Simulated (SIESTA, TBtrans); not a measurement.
## point contact of two Rh(111) tips, apexes (Rh and Rh) 2.71 Å apart as built, 3 x 3 cell (relaxed at zero bias, lead layers held): electron transport

The experiment to be met: low-temperature conductance histograms of Rh, Pd, Ir and Pt show a single peak, centred between 1.5 and 2.5 G0, taken as a one-atom contact (Quantum properties of atomic-sized conductors (review, 2002), arXiv cond-mat/0208239). A study of how the conductance of point contact of two Rh(111) tips, apexes (Rh and Rh) 2.71 Å apart as built, 3 x 3 cell (relaxed at zero bias, lead layers held) changes with the level of theory. The current runs along the third cell vector; the first and last atoms are layers of the leads.

Calculated with SIESTA 5.4.2 and TBtrans 5.4.2; PBE, numerical atomic orbitals (SZP), PseudoDojo norm-conserving files converted to PSML; other levels are named step by step, in the first sound run; inputs show where later runs differ.

### 1. Set-up

The cell holds 71 atoms: 71 Rh. Its edges and angles: a = 8.125 Å, b = 8.125 Å, c = 24.601 Å, α = 90.0°, β = 90.0°, γ = 60.0°. Regions: left electrode layer, 27 atoms (27 Rh); scattering region, 17 atoms (17 Rh); right electrode layer, 27 atoms (27 Rh). The structure's axis is c.

### 2. Relaxing the channel

The cell was put together by a script, and a conductance hangs on how the channel binds, so the channel relaxes first, in a cell of fixed length. The input lists the atoms that are held; the electrode layers are among them, since they must match the electrode run.

File RELAX.fdf:

```
SystemLabel RELAX
NumberOfAtoms 71
NumberOfSpecies 1
%block ChemicalSpeciesLabel
  1 45 Rh
%endblock ChemicalSpeciesLabel
LatticeConstant 1.0 Ang
%block LatticeVectors
  8.124657 0.000000 0.000000
  4.062328 7.036159 0.000000
  0.000000 0.000000 24.601390
%endblock LatticeVectors
AtomicCoordinatesFormat Ang
%block AtomicCoordinatesAndAtomicSpecies
  0.000000 0.000000 1.105626 1
  1.354109 2.345386 1.105626 1
  2.708219 4.690773 1.105626 1
  2.708219 0.000000 1.105626 1
  4.062328 2.345386 1.105626 1
  5.416438 4.690773 1.105626 1
  5.416438 0.000000 1.105626 1
  6.770547 2.345386 1.105626 1
  8.124657 4.690773 1.105626 1
  1.354109 0.781795 3.316877 1
  2.708219 3.127182 3.316877 1
  4.062328 5.472568 3.316877 1
  4.062328 0.781795 3.316877 1
  5.416438 3.127182 3.316877 1
  6.770547 5.472568 3.316877 1
  6.770547 0.781795 3.316877 1
  8.124657 3.127182 3.316877 1
  9.478766 5.472568 3.316877 1
  2.708219 1.563591 5.528129 1
  4.062328 3.908977 5.528129 1
  5.416438 6.254364 5.528129 1
  5.416438 1.563591 5.528129 1
  6.770547 3.908977 5.528129 1
  8.124657 6.254364 5.528129 1
  8.124657 1.563591 5.528129 1
  9.478766 3.908977 5.528129 1
  10.832876 6.254364 5.528129 1
  5.416438 4.690773 7.739380 1
  4.062328 2.345386 7.739380 1
  6.770547 2.345386 7.739380 1
  5.416438 3.127182 9.840069 1
  5.416438 3.127182 12.550069 1
  5.416438 4.690773 14.650758 1
  4.062328 2.345386 14.650758 1
  6.770547 2.345386 14.650758 1
  2.708219 1.563591 16.862010 1
  4.062328 3.908977 16.862010 1
  5.416438 6.254364 16.862010 1
  5.416438 1.563591 16.862010 1
  6.770547 3.908977 16.862010 1
  8.124657 6.254364 16.862010 1
  8.124657 1.563591 16.862010 1
  9.478766 3.908977 16.862010 1
  10.832876 6.254364 16.862010 1
  0.000000 0.000000 19.073261 1
  1.354109 2.345386 19.073261 1
  2.708219 4.690773 19.073261 1
  2.708219 0.000000 19.073261 1
  4.062328 2.345386 19.073261 1
  5.416438 4.690773 19.073261 1
  5.416438 0.000000 19.073261 1
  6.770547 2.345386 19.073261 1
  8.124657 4.690773 19.073261 1
  1.354109 0.781795 21.284513 1
  2.708219 3.127182 21.284513 1
  4.062328 5.472568 21.284513 1
  4.062328 0.781795 21.284513 1
  5.416438 3.127182 21.284513 1
  6.770547 5.472568 21.284513 1
  6.770547 0.781795 21.284513 1
  8.124657 3.127182 21.284513 1
  9.478766 5.472568 21.284513 1
  2.708219 1.563591 23.495764 1
  4.062328 3.908977 23.495764 1
  5.416438 6.254364 23.495764 1
  5.416438 1.563591 23.495764 1
  6.770547 3.908977 23.495764 1
  8.124657 6.254364 23.495764 1
  8.124657 1.563591 23.495764 1
  9.478766 3.908977 23.495764 1
  10.832876 6.254364 23.495764 1
%endblock AtomicCoordinatesAndAtomicSpecies
XC.Functional GGA
XC.Authors PBE
PAO.BasisSize SZP
PAO.EnergyShift 0.01 Ry
PAO.SplitNorm 0.15
Mesh.Cutoff 200 Ry
ElectronicTemperature 1000 K
Spin non-polarized
MaxSCFIterations 70
SCF.MustConverge true
SCF.DM.Tolerance 0.001
SCF.H.Tolerance 0.01 eV
SCF.Mixer.Method Pulay
SCF.Mixer.Weight 0.05
SCF.Mixer.History 10
WriteMullikenPop 1
%block kgrid.MonkhorstPack
  2 0 0 0.0
  0 2 0 0.0
  0 0 1 0.0
%endblock kgrid.MonkhorstPack
MD.TypeOfRun Broyden
MD.Steps 30
MD.MaxForceTol 0.06 eV/Ang
MD.MaxDispl 0.15 Ang
Geometry.Must.Converge false
WriteForces true
WriteMDXmol true
%block Geometry.Constraints
  atom [1 -- 27]
  atom [36 -- 71]
%endblock Geometry.Constraints
```

On the command line:

```bash
OMP_NUM_THREADS=1 mpirun -n 8 siesta RELAX.fdf > relax.out
```

Log:

```text
[set-up: chosen lines alone; mixer, timer, moment and ruler lines and repeats of a warning are left out throughout]
                           *  WELCOME TO SIESTA  *
reinit: Reading from file RELAX.fdf
reinit: System Label: RELAX
Semicore shell(s) with  8 electrons included in the valence for Rh
%block PAO.Basis                 # Define Basis set
# WARNING: This information might be incomplete!
Rh                    5                    # Species label, number of l-shells
 n=4   0   1                         # n, l, Nzeta
   2.635
   1.000
 n=5   0   1                         # n, l, Nzeta
   7.297
   1.000
 n=4   1   1                         # n, l, Nzeta
   2.985
   1.000
 n=5   1   1                         # n, l, Nzeta
   7.297
   1.000
 n=4   2   1                         # n, l, Nzeta
   4.772
   1.000
%endblock PAO.Basis
siesta: System type = bulk
initatomlists: Number of atoms, orbitals, and projectors:     71   923  1278
redata: Spin configuration                          = none
redata: Mesh Cutoff                                 =   200.0000 Ry
redata: Max. number of SCF Iter                     =       70
Total number of electrons:  1207.000000
siesta: k-grid: Number of k-points = 4
  [ 1 -- 27 ]
  [ 36 -- 71 ]
                        Begin Broyden opt. move =      0
Attempting to read DM from file... Failed...
InitMesh: MESH = 60 x 60 x 216 = 777600
InitMesh: Mesh cutoff (required, used) =   200.000   200.971 Ry
[...]
iscf     Eharris(eV)        E_KS(eV)     FreeEng(eV)     dDmax    Ef(eV) dHmax(eV)
   scf:    1  -224244.788823  -225808.403785  -225811.007745  0.538607 -0.949943 69.734221
   scf:    2  -163847.435101  -207641.885347  -207643.605658  1.763232 -1.639630436.958537
   scf:    3  -224939.388492  -226338.247256  -226340.905662  1.553628 -1.430412 30.449271
   scf:    4  -225818.762989  -226241.588673  -226244.172183  0.142817 -1.481140 42.933111
   scf:    5  -226363.416900  -226387.937596  -226390.464464  0.191703 -1.621302 17.920505
   scf:    6  -226353.186803  -226417.551890  -226420.518078  0.357324 -2.490042 19.114222
   scf:    7  -226481.751370  -226461.704577  -226464.638054  0.308576 -2.666007 13.436744
   scf:    8  -226471.225732  -226480.957621  -226484.053268  0.099710 -3.363874  6.648787
   scf:    9  -226485.945554  -226486.651510  -226489.847797  0.034337 -3.533445  2.489665
   scf:   10  -226485.112209  -226487.357654  -226490.586872  0.067932 -3.598282  4.976425
   scf:   11  -226480.957454  -226485.877327  -226489.114269  0.033096 -3.634063  6.026020
   scf:   12  -226492.531911  -226490.553591  -226493.835887  0.046321 -3.636286  1.833081
[... 104 or more further cycles, with the geometry moves between them ...]
   scf:    5  -226476.417817  -226470.612702  -226473.850497  0.019899 -3.639521 15.912402
   scf:    6  -226491.088188  -226491.431006  -226494.699229  0.088113 -3.648859  0.438776
   scf:    7  -226491.398133  -226491.434251  -226494.702430  0.006219 -3.648028  0.488449
   scf:    8  -226491.301655  -226491.386488  -226494.654200  0.004286 -3.647093  0.945933
   scf:    9  -226491.462943  -226491.444361  -226494.713556  0.005131 -3.646607  0.190133
   scf:   10  -226490.330244  -226491.093498  -226494.365188  0.012828 -3.644638  1.889641
   scf:   11  -226491.415911  -226491.450751  -226494.718533  0.013871 -3.640733  0.217184
   scf:   12  -226491.320835  -226491.403924  -226494.671604  0.003520 -3.641071  0.749652
   scf:   13  -226491.453140  -226491.451772  -226494.720675  0.004780 -3.640399  0.020930
   scf:   14  -226491.451917  -226491.451949  -226494.720576  0.001030 -3.640579  0.063112
   scf:   15  -226491.451706  -226491.451910  -226494.720936  0.001366 -3.641128  0.015259
   scf:   16  -226491.451591  -226491.451772  -226494.720967  0.000776 -3.641490  0.006440
SCF Convergence by DM+H criterion
max |DM_out - DM_in|         :     0.0007764791
max |H_out - H_in|      (eV) :     0.0064401999
SCF cycle converged after 16 iterations
[...]
siesta: E_KS(eV) =          -226491.4518
[...]
Max    0.039298    constrained
[...]
outcoor: Relaxed atomic coordinates (Ang):
[...]
siesta: Final energy (eV):
siesta:  Band Struct. =  -37095.293207
siesta:       Kinetic =   74979.417715
siesta:       Hartree =  393177.760616
siesta:         Edftu =       0.000000
siesta:       Eso     =       0.000000
siesta:    Ext. field =       0.000000
siesta:         Exch. =  -34334.935877
siesta:         Corr. =   -2170.748150
siesta:     Bulk bias =       0.000000
siesta:   Exch.-corr. =  -36505.684027
siesta:  Ion-electron = -868177.016552
siesta:       Ion-ion =  210034.070476
siesta:       Ekinion =       0.000000
siesta: D3 dispersion =       0.000000
siesta:         Total = -226491.451772
siesta:         Fermi =      -3.641490
[...]
WARNING: BASIS_ENTHALPY and BASIS_HARRIS_ENTHALPY files are deprecated. They will be removed in future releases.
[...]
Job completed
Job completed
```

It took 6.8 min on 8 MPI ranks of Arm Neoverse V2, shared host; peak memory 1.8 GiB.

Step by step:

```tsv
step	energy less that of the first step (eV)
1	0.0000
2	-0.1848
3	-0.3965
4	-0.4006
5	-0.4092
6	-0.4207
7	-0.3724
```

The atoms that moved most (Å):

```tsv
atom	dx	dy	dz	length
Rh34	0.055	0.032	0.080	0.102
Rh33	0.000	-0.063	0.080	0.102
Rh35	-0.055	0.032	0.080	0.102
Rh28	0.000	-0.068	-0.065	0.094
Rh30	-0.059	0.034	-0.065	0.094
Rh29	0.059	0.034	-0.065	0.094
Rh32	0.000	0.000	0.059	0.059
Rh31	0.000	0.000	-0.044	0.044
```

This step gave:

- free energy: -226494.7210 eV
- Fermi energy: -3.641 eV
- orbitals: 923
- largest force component on a free atom: 0.03930 eV/Å
- geometry steps: 8

The path lists 7 of the run's 8 geometries; the energy of the last one is missing from the table. From the first geometry to the last the energy changes by -0.434 eV.

### 3. The electrode

This step: PBE, numerical atomic orbitals (SZP), PseudoDojo norm-conserving files converted to PSML; periodic bulk run (SIESTA 5.4.2).

System of this step: principal layer of the lead. The cell holds 27 atoms: 27 Rh. Cell: a = 8.125 Å, b = 8.125 Å, c = 6.634 Å, α = 90.0°, β = 90.0°, γ = 60.0°. The structure's axis is c.

The half-infinite leads enter through self-energies, which come from the Hamiltonian of one bulk principal layer. This run also gives the lead's Fermi level, to which the junction is matched.

File ELEC.fdf:

```
SystemLabel ELEC
NumberOfAtoms 27
NumberOfSpecies 1
%block ChemicalSpeciesLabel
  1 45 Rh
%endblock ChemicalSpeciesLabel
LatticeConstant 1.0 Ang
%block LatticeVectors
  8.124657 0.000000 0.000000
  4.062328 7.036159 0.000000
  0.000000 0.000000 6.633755
%endblock LatticeVectors
AtomicCoordinatesFormat Ang
%block AtomicCoordinatesAndAtomicSpecies
  0.000000 0.000000 1.105626 1
  1.354109 2.345386 1.105626 1
  2.708219 4.690773 1.105626 1
  2.708219 0.000000 1.105626 1
  4.062328 2.345386 1.105626 1
  5.416438 4.690773 1.105626 1
  5.416438 0.000000 1.105626 1
  6.770547 2.345386 1.105626 1
  8.124657 4.690773 1.105626 1
  1.354109 0.781795 3.316877 1
  2.708219 3.127182 3.316877 1
  4.062328 5.472568 3.316877 1
  4.062328 0.781795 3.316877 1
  5.416438 3.127182 3.316877 1
  6.770547 5.472568 3.316877 1
  6.770547 0.781795 3.316877 1
  8.124657 3.127182 3.316877 1
  9.478766 5.472568 3.316877 1
  2.708219 1.563591 5.528129 1
  4.062328 3.908977 5.528129 1
  5.416438 6.254364 5.528129 1
  5.416438 1.563591 5.528129 1
  6.770547 3.908977 5.528129 1
  8.124657 6.254364 5.528129 1
  8.124657 1.563591 5.528129 1
  9.478766 3.908977 5.528129 1
  10.832876 6.254364 5.528129 1
%endblock AtomicCoordinatesAndAtomicSpecies
XC.Functional GGA
XC.Authors PBE
PAO.BasisSize SZP
PAO.EnergyShift 0.01 Ry
PAO.SplitNorm 0.15
Mesh.Cutoff 250 Ry
ElectronicTemperature 300 K
Spin non-polarized
MaxSCFIterations 200
SCF.MustConverge true
SCF.DM.Tolerance 0.0001
SCF.H.Tolerance 0.001 eV
SCF.Mixer.Method Pulay
SCF.Mixer.Weight 0.05
SCF.Mixer.History 10
WriteMullikenPop 1
%block kgrid.MonkhorstPack
  3 0 0 0.0
  0 3 0 0.0
  0 0 14 0.0
%endblock kgrid.MonkhorstPack
Diag.ParallelOverK true
TS.HS.Save true
TS.DE.Save true
```

On the command line:

```bash
OMP_NUM_THREADS=1 mpirun -n 8 siesta ELEC.fdf > periodic.lead.out
```

Log:

```text
[set-up: chosen lines alone; mixer, timer, moment and ruler lines and repeats of a warning are left out throughout]
                           *  WELCOME TO SIESTA  *
reinit: Reading from file ELEC.fdf
reinit: System Label: ELEC
Semicore shell(s) with  8 electrons included in the valence for Rh
%block PAO.Basis                 # Define Basis set
# WARNING: This information might be incomplete!
Rh                    5                    # Species label, number of l-shells
 n=4   0   1                         # n, l, Nzeta
   2.635
   1.000
 n=5   0   1                         # n, l, Nzeta
   7.297
   1.000
 n=4   1   1                         # n, l, Nzeta
   2.985
   1.000
 n=5   1   1                         # n, l, Nzeta
   7.297
   1.000
 n=4   2   1                         # n, l, Nzeta
   4.772
   1.000
%endblock PAO.Basis
siesta: System type = bulk
initatomlists: Number of atoms, orbitals, and projectors:     27   351   486
redata: Spin configuration                          = none
redata: Mesh Cutoff                                 =   250.0000 Ry
redata: Max. number of SCF Iter                     =      200
Total number of electrons:   459.000000
siesta: k-grid: Number of k-points = 68
Attempting to read DM from file... Failed...
InitMesh: MESH = 72 x 72 x 64 = 331776
InitMesh: Mesh cutoff (required, used) =   250.000   257.243 Ry
[...]
iscf     Eharris(eV)        E_KS(eV)     FreeEng(eV)     dDmax    Ef(eV) dHmax(eV)
   scf:    1   -85971.612951   -86115.202826   -86115.259242  0.542771 -0.663091  6.990468
   scf:    2   -86123.351864   -86119.310752   -86119.366821  0.023420 -0.877205  6.426722
   scf:    3   -86154.657648   -86142.477828   -86142.558763  0.203633 -3.295261  0.317885
   scf:    4   -86142.364964   -86142.488255   -86142.567762  0.017161 -3.057551  0.389383
   scf:    5   -86142.565904   -86142.528783   -86142.608665  0.003694 -3.112082  0.252542
   scf:    6   -86142.582677   -86142.560511   -86142.640983  0.005296 -3.188721  0.044965
   scf:    7   -86142.560057   -86142.560286   -86142.640751  0.000111 -3.187106  0.049465
   scf:    8   -86142.562402   -86142.561432   -86142.641847  0.000751 -3.196982  0.023043
   scf:    9   -86142.561725   -86142.561583   -86142.641993  0.000167 -3.199436  0.016355
mix: Pulay -- inversion failed, > SVD [rank/size] 4 / 8
   scf:   10   -86142.561789   -86142.561703   -86142.642132  0.000300 -3.203834  0.004362
   scf:   11   -86142.561727   -86142.561715   -86142.642136  0.000036 -3.204154  0.003426
   scf:   12   -86142.561732   -86142.561724   -86142.642142  0.000062 -3.205061  0.001020
   scf:   13   -86142.561735   -86142.561730   -86142.642143  0.000033 -3.205440  0.000109
SCF Convergence by DM+H criterion
max |DM_out - DM_in|         :     0.0000333627
max |H_out - H_in|      (eV) :     0.0001085765
SCF cycle converged after 13 iterations
[...]
siesta: E_KS(eV) =           -86142.5617
[...]
Max    0.012539    constrained
[...]
siesta: Final energy (eV):
siesta:  Band Struct. =  -14008.080351
siesta:       Kinetic =   28485.885268
siesta:       Hartree =   14119.884838
siesta:         Edftu =       0.000000
siesta:       Eso     =       0.000000
siesta:    Ext. field =       0.000000
siesta:         Exch. =  -13059.784326
siesta:         Corr. =    -830.517840
siesta:     Bulk bias =       0.000000
siesta:   Exch.-corr. =  -13890.302165
siesta:  Ion-electron =  -59216.564257
siesta:       Ion-ion =  -55641.465413
siesta:       Ekinion =       0.000000
siesta: D3 dispersion =       0.000000
siesta:         Total =  -86142.561730
siesta:         Fermi =      -3.205440
[...]
WARNING: BASIS_ENTHALPY and BASIS_HARRIS_ENTHALPY files are deprecated. They will be removed in future releases.
[...]
Mulliken Atomic Populations:
Atom #   charge [q] valence [e]  Species
     1     0.000001   16.999999  Rh
     2     0.000001   16.999999  Rh
     3     0.000001   16.999999  Rh
     4     0.000001   16.999999  Rh
     5     0.000001   16.999999  Rh
     6     0.000001   16.999999  Rh
     7     0.000001   16.999999  Rh
     8     0.000001   16.999999  Rh
     9     0.000001   16.999999  Rh
    10    -0.000002   17.000002  Rh
    11    -0.000002   17.000002  Rh
    12    -0.000002   17.000002  Rh
    13    -0.000001   17.000001  Rh
    14    -0.000002   17.000002  Rh
    15    -0.000002   17.000002  Rh
    16    -0.000001   17.000001  Rh
    17    -0.000002   17.000002  Rh
    18    -0.000002   17.000002  Rh
    19     0.000001   16.999999  Rh
    20     0.000001   16.999999  Rh
    21     0.000001   16.999999  Rh
    22     0.000001   16.999999  Rh
    23     0.000001   16.999999  Rh
    24     0.000001   16.999999  Rh
    25     0.000001   16.999999  Rh
    26     0.000001   16.999999  Rh
    27     0.000001   16.999999  Rh
--------------------
 Total    -0.000000
[...]
Job completed
Job completed
```

It took 29 s on 8 MPI ranks; peak memory 1.7 GiB.

This step gave:

| Item | Value |
| --- | --- |
| free energy | -86142.6421 eV |
| Fermi energy | -3.205 eV |
| orbitals | 351 |
| largest coupling past the next principal layer | 0 eV |

SIESTA lists orbital radii in bohr. The longest on the lead's atoms, 7.30 bohr, is 3.86 Å, so two such orbitals overlap up to 7.72 Å; the nearest atoms of layers two apart are 8.98 Å apart. The projectors of the pseudopotentials let the Hamiltonian reach a little farther than the overlap.

A principal layer may touch only the next one. The stored Hamiltonian has no element past the next layer.

[end of part 1 of 3]

[Logs are printed without paths, hosts, clocks, repeated set-up lines and the standing remarks that a program may print on its own settings, such as how far it seeks lower states.]

[Hosts, paths, dates, database ids (printed as entryN), source tags and the programs' standing remarks are cut or masked in the printed files.]

[The hand estimate by Mott's formula is printed only where it lies within 25 % of the full integral.]
